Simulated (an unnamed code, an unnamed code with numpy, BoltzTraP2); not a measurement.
# Band extrema and thermoelectric coefficients of SrCl2, part 3 of 3

Wanted: the gap, valleys, effective masses and constant-relaxation-time transport of SrCl2.

unnamed code; DFT LDA, scalar-relativistic, plane waves, PAW.

So far, gap on the ground-state mesh (eV): step 2 (a first look on a coarse mesh) 4.88; step 3 (relaxing the structure) 5.10; step 4 (tighter thresholds) 5.10; step 6 (effective masses) 5.10. Also hole density-of-states mass at 300 K (m_e): step 7 (Boltzmann transport at constant relaxation time) 3.53.

### 8. The same bands in BoltzTraP2 (continued)

Resolved: 1.6 or more steps of the interpolation mesh to the thermal or Fermi wavevector, and some 400 points in the thermal shell; interpolated between the rows of .condtens and .halltens to the stated doping; x, y and z agree. Transport, by row:

```
T (K)  doping (cm^-3, + holes)  mu - E_VBM (eV)  S x (uV/K)  sigma/tau x (1/(Ω m s))  kappa_e/tau x (W/(m K s))  R_H xyz, B along z (cm³/C)  resolved by the mesh
  300                 -1.00e21            5.325       -46.6                  3.80e19                    2.65e14                    -0.00646                   yes
  300                 -3.00e20            5.203       -98.8                  1.19e19                    7.86e13                     -0.0212                   yes
  300                 -1.00e20             5.14      -163.9                  3.98e18                    2.51e13                     -0.0629                    no
  300                 -3.00e19            5.095      -254.2                  1.21e18                    7.21e12                      -0.208                   yes
  300                 -1.00e19            5.063      -344.5                  4.04e17                    2.37e12                      -0.622                   yes
  300                 -1.00e18            5.001      -540.7                  4.05e16                    2.36e11                       -6.21                   yes
  300                  1.00e18           0.1327       664.9                  2.72e16                    1.51e11                        3.08                   yes
  300                  1.00e19           0.0727         467                  2.72e17                    1.52e12                       0.307                   yes
  300                  3.00e19           0.0433       373.4                  8.15e17                    4.57e12                       0.102                   yes
  300                  1.00e20           0.0086       272.8                  2.72e18                    1.54e13                      0.0305                   yes
  300                  3.00e20          -0.0296       185.8                  8.21e18                    4.74e13                     0.00995                   yes
  300                  1.00e21          -0.0916       103.2                  2.71e19                    1.65e14                     0.00276                   yes
  600                 -1.00e21            5.314       -91.9                  3.70e19                    4.74e14                    -0.00649                   yes
  600                 -3.00e20             5.18      -166.6                  1.16e19                    1.39e14                     -0.0213                   yes
  600                 -1.00e20            5.098      -249.4                  3.92e18                    4.56e13                     -0.0636                   yes
  600                 -3.00e19            5.027      -348.2                  1.18e18                    1.36e13                      -0.211                   yes
  600                 -1.00e19            4.968      -441.4                  3.94e17                    4.51e12                      -0.634                   yes
  600                 -1.00e18            4.847      -639.1                  3.94e16                    4.49e11                       -6.34                   yes
  600                  1.00e18           0.3227       751.6                  2.60e16                    2.71e11                        2.69                   yes
  600                  1.00e19           0.2034       553.5                  2.60e17                    2.73e12                       0.268                   yes
  600                  3.00e19           0.1459       459.1                  7.80e17                    8.20e12                      0.0893                   yes
  600                  1.00e20           0.0813       356.2                  2.60e18                    2.75e13                      0.0266                   yes
  600                  3.00e20            0.018       264.2                  7.74e18                    8.33e13                     0.00867                   yes
  600                  1.00e21          -0.0658       169.1                  2.50e19                    2.87e14                     0.00239                   yes
  900                 -1.00e21            5.293      -127.5                  3.54e19                    6.15e14                    -0.00655                   yes
  900                 -3.00e20            5.141      -213.3                  1.12e19                    1.86e14                     -0.0216                   yes
  900                 -1.00e20            5.037      -301.6                  3.78e18                    6.18e13                     -0.0645                   yes
  900                 -3.00e19            4.937      -402.9                  1.14e18                    1.85e13                      -0.214                   yes
  900                 -1.00e19             4.85      -496.8                  3.80e17                    6.17e12                      -0.643                   yes
  900                 -1.00e18             4.67      -694.9                  3.80e16                    6.16e11                       -6.43                   yes
  900                  1.00e18           0.5383       810.9                  2.35e16                    3.94e11                        2.26                   yes
  900                  1.00e19           0.3595       612.7                  2.35e17                    3.97e12                       0.225                   yes
  900                  3.00e19           0.2738       518.2                  7.03e17                    1.19e13                      0.0749                   yes
  900                  1.00e20           0.1788       415.2                  2.34e18                    3.98e13                      0.0223                   yes
  900                  3.00e20            0.089       322.5                  6.95e18                    1.20e14                     0.00725                   yes
  900                  1.00e21          -0.0196       225.8                  2.24e19                    4.03e14                     0.00198                   yes
```

Where its mesh resolves the carriers it lies within 4 µV/K of the own sums, in the mean over directions.

### 9. Transport again, with the gap or the interpolation changed

Another number of star functions tests whether the interpolation has settled.

This step: DFT LDA, scalar-relativistic, plane waves, PAW (unnamed code with numpy post-processing).

Numbers from this step:

* hole density-of-states mass at 300 K: 3.54 m_e, all valleys

Mean of the diagonal. Table of Seebeck coefficient by n-type doping:

```
n-type doping (cm^-3)  300 K (μV/K)  600 K (μV/K)  900 K (μV/K)
               1.0e17          -742          -838          -894
               1.0e18          -544          -640          -695
               3.0e18          -450          -546          -601
               1.0e19          -348          -442          -497
               3.0e19          -257          -349          -403
               1.0e20          -165          -250          -302
               3.0e20         -98.6          -167          -213
               1.0e21         -48.5           -92          -127
```

Mean of the diagonal. Seebeck coefficient against p-type doping:

```
p-type doping (cm^-3)  300 K (μV/K)  600 K (μV/K)  900 K (μV/K)
               1.0e17           865           950          1009
               1.0e18           667           752           811
               3.0e18           572           657           716
               1.0e19           469           553           612
               3.0e19           375           459           518
               1.0e20           273           356           415
               3.0e20           186           264           322
               1.0e21           103           169           225
```

Settings: bands on 14×14×14 points, 1566 star functions (12 a point), sums on 120×120×120; no shift of the gap.

For p-type 1e18 cm⁻³ at 900 K the Seebeck coefficient goes from 811 to 811 µV/K.

### 10. Outcome

| Property | Result |
| --- | --- |
| gap | 5.101 eV, direct |
| valence-band maximum | X |
| conduction-band minimum | X |
| electron masses (mₑ) | 0.594, 0.594, 0.916 |
| electron valleys | 3 |
| hole masses (mₑ) | 0.382, 3.47, 3.47 |
| hole valleys | 3 |
| Seebeck coefficient at 300 K, n-type 1e19 cm⁻³ (x, y, z) | -348, -348, -348 µV/K |
| Seebeck coefficient at 300 K, p-type 1e19 cm⁻³ (x, y, z) | 469, 469, 469 µV/K |

In words: SrCl2 has a direct gap of 5.10 eV at this level, from X to X, with conductivity masses of 0.67 mₑ (from the curvature) for electrons and 0.94 mₑ for holes. The conduction valley is anisotropic: its heaviest mass is 1.5 times its lightest. A second conduction valley lies only 0.073 eV higher and fills at high doping or temperature. At 1e20 cm⁻³ and 300 K the power factor over τ is larger for holes, by a factor of 1.9; equal relaxation times are assumed, which favours heavy bands. BoltzTraP2 and the finer own interpolation differ by 0 µV/K in the median over 35 shared points, 4 at most. Between 1e17 and 1e18 cm⁻³ the Seebeck coefficient of holes falls by 198 µV/K, the (k/e) ln 10 = 198 µV/K a decade of a non-degenerate gas. Holes in wide-gap halides tend to trap themselves and hop, and such crystals are hard to dope, so the p-type rows are formal. The order of the valleys is fragile: by their volume potentials in LDA the Γ valley drops below the X valley at a volume change of about +1.5 %, while the starting entry lies at +8.0 %, beyond that point. Semilocal functionals usually give gaps that are too small, and light masses that are too light along with them. Spin–orbit coupling is left out, which can shift and split bands of the heavier elements.

Wall times in the study that this comes from, which may hold more runs than are used here (LDA, SrCl2, 3 atoms), all on 2 threads of Arm Neoverse N1, shared host:

| program | run | k-mesh | cutoff | dense mesh | wall time |
| --- | --- | --- | --- | --- | --- |
| unnamed code | cell relaxation | 6×6×6 | 420 eV | – | 4.1 s |
| unnamed code | SCF, dense-mesh levels and bands, from a saved state | 6×6×6 | 420 eV | 14×14×14 | 8 s |
| BoltzTraP2 | BoltzTraP2 interpolation and integration | – | – | 14×14×14 | 8.5 s |

[Launcher and loader lines and one remark on files are left out of these logs.]

[Logs are printed without paths, hosts, clocks, repeated set-up lines and the standing remarks that a program may print on its own settings, such as how far it seeks lower states.]

[Hosts, paths, dates, database ids (printed as entryN), source tags and the programs' standing remarks are cut or masked in the printed files.]
